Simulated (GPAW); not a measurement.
# How CsPbI2Br absorbs and reflects light, part 2 of 2

Wanted: where CsPbI2Br starts to absorb, how strongly, and its refractive index.

GPAW 26.7.0; DFT, PBE, plane-wave PAW (GPAW data sets), scalar-relativistic, RPA, optical limit.

So far. Step 2 (Ground state): There is a gap, 1.41 eV on this mesh (points off the mesh can give less), so no carriers' term is needed.

### 4. Dielectric function, RPA

Local fields let the induced charge screen the field inside the cell, which as a rule lowers ε, most along directions where the density is uneven.

This step: DFT, PBE, plane-wave PAW (GPAW data sets), scalar-relativistic, RPA, optical limit (GPAW 26.7.0).

File df.py:

```python
from gpaw.response.df import DielectricFunction

df = DielectricFunction('full.gpw', frequencies={'type': 'nonlinear', 'domega0': 0.03, 'omega2': 8},
                        ecut=30,
                        eta=0.1,
                        nbands=98,
                        txt='df.txt')
for direction in ['x', 'z']:
    df.get_dielectric_function(xc='RPA', direction=direction, filename=f'df_{direction}.csv')
```

Run with:

```
$ OMP_NUM_THREADS=1 python df.py
```

The program printed:

```text
Using integrator: PointIntegrator
NonLinearFrequencyDescriptor(from 0.000 to 46.201 eV, 455 points)
Nonperiodic BCs:  [False False False]
Using integrator: PointIntegrator
NonLinearFrequencyDescriptor(from 0.000 to 46.201 eV, 455 points)
Nonperiodic BCs:  [False False False]

Calculating chi0 body with:
    Ground state adapter containing:
    Number of spins: 1
    Number of kpoints: 96
    Number of irreducible kpoints: 24
    Number of completely occupied states: 22
    Number of partially occupied states: 22

    Linear response parametrization:
    q_c: [0.0, 0.0, 0.0]
    Number of frequency points: 455
    Planewave cutoff: 30.0
    Number of bands: 98
    Number of planewaves: 85
    Broadening (eta): 0.1

Integrating chi0 body.

Symmetries of q_c:
    Direct symmetries (Uq -> q): 16
    Indirect symmetries (TUq -> q): 0
In total 16 allowed symmetries.

24 groups of equivalent kpoints. 75.0% reduction.

Integral kind: spectral function

Calculating chi0 optical extensions with:
    Ground state adapter containing:
    Number of spins: 1
    Number of kpoints: 96
    Number of irreducible kpoints: 24
    Number of completely occupied states: 22
    Number of partially occupied states: 22

    Linear response parametrization:
    Number of frequency points: 455
    Planewave cutoff: 30.0
    Number of bands: 98
    Number of planewaves: 85
    Broadening (eta): 0.1
Integrating chi0 head and wings.

Symmetries of q_c:
    Direct symmetries (Uq -> q): 16
    Indirect symmetries (TUq -> q): 0
In total 16 allowed symmetries.

24 groups of equivalent kpoints. 75.0% reduction.

Integral kind: spectral function wings
```

The job ended after 69 s (1 thread of AMD EPYC 7R43, shared host; peak memory 0.47 GiB).

This step gave:

* electronic dielectric constant ε∞, mean over x, y and z (by symmetry where fewer were run): 6.334

Some rows of df_x.csv (energy; Re and Im without local fields; Re and Im with them):

```text
0.000000, 7.812563, 0.000000, 7.144225, 0.000000
0.460735, 8.029934, 0.101013, 7.350737, 0.096012
0.943989, 8.945170, 0.337619, 8.221686, 0.321621
1.451455, 9.209445, 3.283419, 8.474560, 3.192930
1.984998, 11.289134, 5.732079, 10.412119, 5.442717
2.546682, 4.202376, 9.590630, 3.433590, 9.343836
3.138794, -3.144293, 8.149641, -3.517877, 7.873127
3.763875, -0.862151, 2.034857, -1.366459, 1.926139
4.424758, 2.295579, 1.622979, 1.467026, 1.438041
5.124608, 1.699007, 2.457828, 0.816185, 2.010459
5.866977, 3.039906, 2.974109, 2.050926, 1.897782
6.655862, 0.354711, 3.792304, 0.426494, 2.749668
7.495775, 0.926348, 2.271747, 0.748403, 1.621632
8.391833, 1.115822, 2.606486, 1.077038, 1.646225
9.349861, 0.165962, 1.955768, 0.209464, 1.661473
10.376517, 0.181526, 1.422452, 0.325529, 1.144540
11.479449, 0.477444, 1.273120, 0.719385, 0.770873
12.667487, 0.953363, 1.583366, 0.805012, 1.002183
13.950874, -0.520440, 2.557904, 0.793961, 1.022666
```

The Im ε has structure finer than the step of the table below, so its rows give means over 0.5 eV, whole bins alone (the curve runs from 0 to 15.0 eV). Peaks (eV: height): E ∥ x 2.43: 12.7, 2.82: 13.6, 6.49: 3.35; E ∥ z 1.59: 1.84, 2.28: 4.87, 3.06: 6.44, 3.34: 6.45, 4.61: 3.13, 6.71: 3.39, 9.02: 2.29.

Sum at mesh points, not converged in k; values under the direct gap are tails of Lorentzian lines. Table of Im ε by photon energy; means over each step:

| photon energy (eV) | E ∥ x | E ∥ z |
| --- | --- | --- |
| 0.5 | 0.111 | 0.0378 |
| 1.0 | 0.470 | 0.120 |
| 1.5 | 2.48 | 0.932 |
| 2.0 | 6.17 | 1.34 |
| 2.5 | 10.3 | 3.14 |
| 3.0 | 10.5 | 4.28 |
| 3.5 | 3.44 | 5.17 |
| 4.0 | 1.44 | 2.78 |
| 4.5 | 1.76 | 2.79 |
| 5.0 | 2.13 | 2.48 |
| 5.5 | 1.56 | 2.20 |
| 6.0 | 2.08 | 1.79 |
| 6.5 | 2.95 | 2.74 |
| 7.0 | 2.08 | 2.46 |
| 7.5 | 1.58 | 1.73 |
| 8.0 | 1.50 | 1.34 |
| 8.5 | 1.71 | 1.52 |
| 9.0 | 2.08 | 2.01 |
| 9.5 | 1.50 | 1.79 |
| 10.0 | 1.33 | 1.68 |
| 10.5 | 1.08 | 1.24 |
| 11.0 | 0.906 | 1.24 |
| 11.5 | 0.856 | 1.05 |
| 12.0 | 0.924 | 1.03 |
| 12.5 | 1.02 | 1.36 |
| 13.0 | 0.992 | 1.16 |
| 13.5 | 1.02 | 1.15 |
| 14.0 | 1.04 | 0.995 |
| 14.5 | 0.893 | 0.959 |

The reflectivity at normal incidence has structure finer than the step of the table below, so its rows give means over 0.5 eV, whole bins alone (the curve runs from 0 to 15.0 eV). Peaks (eV: height): E ∥ x 2.47: 40.8, 3.38: 54.2, 4.79: 14.1, 6.55: 20.3, 9.15: 16.6; E ∥ z 1.52: 18.7, 2.24: 25.4, 3.06: 28.2, 3.34: 28.8, 3.81: 26.9, 4.61: 16.7, 6.82: 20.0.

Sum at mesh points, not converged in k. Reflectivity at normal incidence against photon energy; means over each step:

| photon energy (eV) | E ∥ x (%) | E ∥ z (%) |
| --- | --- | --- |
| 0.5 | 21.4 | 14.0 |
| 1.0 | 24.0 | 15.1 |
| 1.5 | 27.2 | 17.0 |
| 2.0 | 31.9 | 19.6 |
| 2.5 | 37.1 | 19.3 |
| 3.0 | 47.9 | 23.4 |
| 3.5 | 47.8 | 25.3 |
| 4.0 | 22.2 | 16.9 |
| 4.5 | 9.24 | 14.8 |
| 5.0 | 12.9 | 13.8 |
| 5.5 | 8.13 | 12.0 |
| 6.0 | 10.8 | 9.27 |
| 6.5 | 18.0 | 14.6 |
| 7.0 | 15.9 | 17.4 |
| 7.5 | 10.6 | 11.4 |
| 8.0 | 8.47 | 7.13 |
| 8.5 | 9.55 | 7.76 |
| 9.0 | 14.4 | 11.5 |
| 9.5 | 14.2 | 11.6 |
| 10.0 | 10.5 | 11.5 |
| 10.5 | 10.6 | 10.7 |
| 11.0 | 6.58 | 7.76 |
| 11.5 | 4.85 | 7.04 |
| 12.0 | 4.75 | 5.11 |
| 12.5 | 5.75 | 8.21 |
| 13.0 | 5.57 | 8.14 |
| 13.5 | 6.07 | 8.15 |
| 14.0 | 6.62 | 7.40 |
| 14.5 | 6.38 | 6.54 |

The loss function −Im 1/ε at q → 0 has structure finer than the step of the table below, so its rows give means over 0.5 eV, whole bins alone (the curve runs from 0 to 15.0 eV). Peaks (eV: height): E ∥ x 3.98: 0.726, 5.22: 0.454, 7.27: 0.572, 9.75: 0.772, 10.66: 0.895, 14.49: 0.846; E ∥ z 3.98: 0.386, 5.66: 0.349, 7.79: 0.591, 10.52: 0.787, 11.40: 0.752, 13.69: 0.772.

Sum at mesh points, not converged in k; values under the direct gap are tails of Lorentzian lines. The loss function −Im 1/ε at q → 0 by energy loss; means over each step:

```csv
energy loss (eV),E ∥ x,E ∥ z
0.5,0.00199,0.00162
1.0,0.00609,0.00444
1.5,0.0254,0.0294
2.0,0.0440,0.0268
2.5,0.0701,0.0896
3.0,0.0894,0.0862
3.5,0.207,0.165
4.0,0.619,0.296
4.5,0.358,0.232
5.0,0.388,0.305
5.5,0.367,0.318
6.0,0.254,0.285
6.5,0.291,0.231
7.0,0.465,0.402
7.5,0.526,0.488
8.0,0.466,0.454
8.5,0.413,0.376
9.0,0.427,0.352
9.5,0.648,0.470
10.0,0.651,0.508
10.5,0.832,0.700
11.0,0.781,0.591
11.5,0.664,0.678
12.0,0.586,0.520
12.5,0.608,0.532
13.0,0.617,0.668
13.5,0.637,0.679
14.0,0.662,0.759
14.5,0.773,0.731
```

The Im ε, E ∥ x has structure finer than the step of the table below, so its rows give means over 0.5 eV, whole bins alone (the curve runs from 0 to 15.0 eV). Peaks (eV: height): without local fields 2.43: 13.1, 2.82: 14.3, 6.39: 4.88; with local fields 2.43: 12.7, 2.82: 13.6, 6.49: 3.35.

Sum at mesh points, not converged in k; values under the direct gap are tails of Lorentzian lines. Table of Im ε, E ∥ x by photon energy; means over each step:

```csv
photon energy (eV),without local fields,with local fields
0.5,0.117,0.111
1.0,0.494,0.470
1.5,2.59,2.48
2.0,6.46,6.17
2.5,10.8,10.3
3.0,10.9,10.5
3.5,3.60,3.44
4.0,1.54,1.44
4.5,1.98,1.76
5.0,2.55,2.13
5.5,2.19,1.56
6.0,3.20,2.08
6.5,4.30,2.95
7.0,2.86,2.08
7.5,2.19,1.58
8.0,2.30,1.50
8.5,2.76,1.71
9.0,2.70,2.08
9.5,1.98,1.50
10.0,2.00,1.33
10.5,1.37,1.08
11.0,1.43,0.906
11.5,1.31,0.856
12.0,1.34,0.924
12.5,1.47,1.02
13.0,1.81,0.992
13.5,2.23,1.02
14.0,2.16,1.04
14.5,1.32,0.893
```

At chosen wavelengths:

```
wavelength (nm)   n x    k x  R (%) x   1/α x   n z    k z  R (%) z   1/α z
           1550  2.80  0.039     22.5  3.1 µm  2.23  0.016     14.4  7.8 µm
            800  2.98  0.343     25.3  186 nm  2.47  0.319     18.6  200 nm
            633  3.26  0.785     30.5   64 nm  2.49  0.140     18.3  359 nm
            532  3.41  1.442     36.6   29 nm  2.33  0.913     21.8   46 nm
            405  1.84  2.606     50.5   12 nm  2.54  1.259     28.0   26 nm
            365  0.93  2.081     53.9   14 nm  2.01  1.397     27.0   21 nm
            193  1.62  1.012     17.9   15 nm  1.64  0.747     12.9   21 nm
```

Below the direct gap, k and the depth come from the tails of the Lorentzian lines, not from transitions.

### 5. Outcome

- electronic dielectric constant ε∞, mean over x, y and z (by symmetry where fewer were run) (RPA): 6.33

What this shows: At this level (PBE, RPA) CsPbI2Br has a mean ε∞ = 6.33 and n = 2.80 at 1550 nm (E ∥ x). On the mesh the gap is 1.41 eV and the least direct gap 1.41 eV. Local fields change the static value along x from 7.81 to 7.14 (-9 %). The static values by axis are 7.14 (x), 4.71 (z). Excitons and phonon-assisted transitions are missing; PBE gaps are as a rule too small, which pulls the onset down and ε∞ up, while the missing spin-orbit coupling works the other way with such heavy atoms. Spin-orbit coupling is left out although heavy atoms are present. The sum runs over mesh points 0.25 Å⁻¹ apart with no interpolation, so peaks are partly noise of the mesh and static values carry its error. Besides steps told in other documents, this task had 1 step that ran out of time; those not told in a step above aren't shown.

[Machine, clock and banner lines and Python warnings are left out of the logs.]

[Logs are printed without paths, hosts, clocks, repeated set-up lines and the standing remarks that a program may print on its own settings, such as how far it seeks lower states.]

[Hosts, paths, dates, database ids (printed as entryN), source tags and the programs' standing remarks are cut or masked in the printed files.]
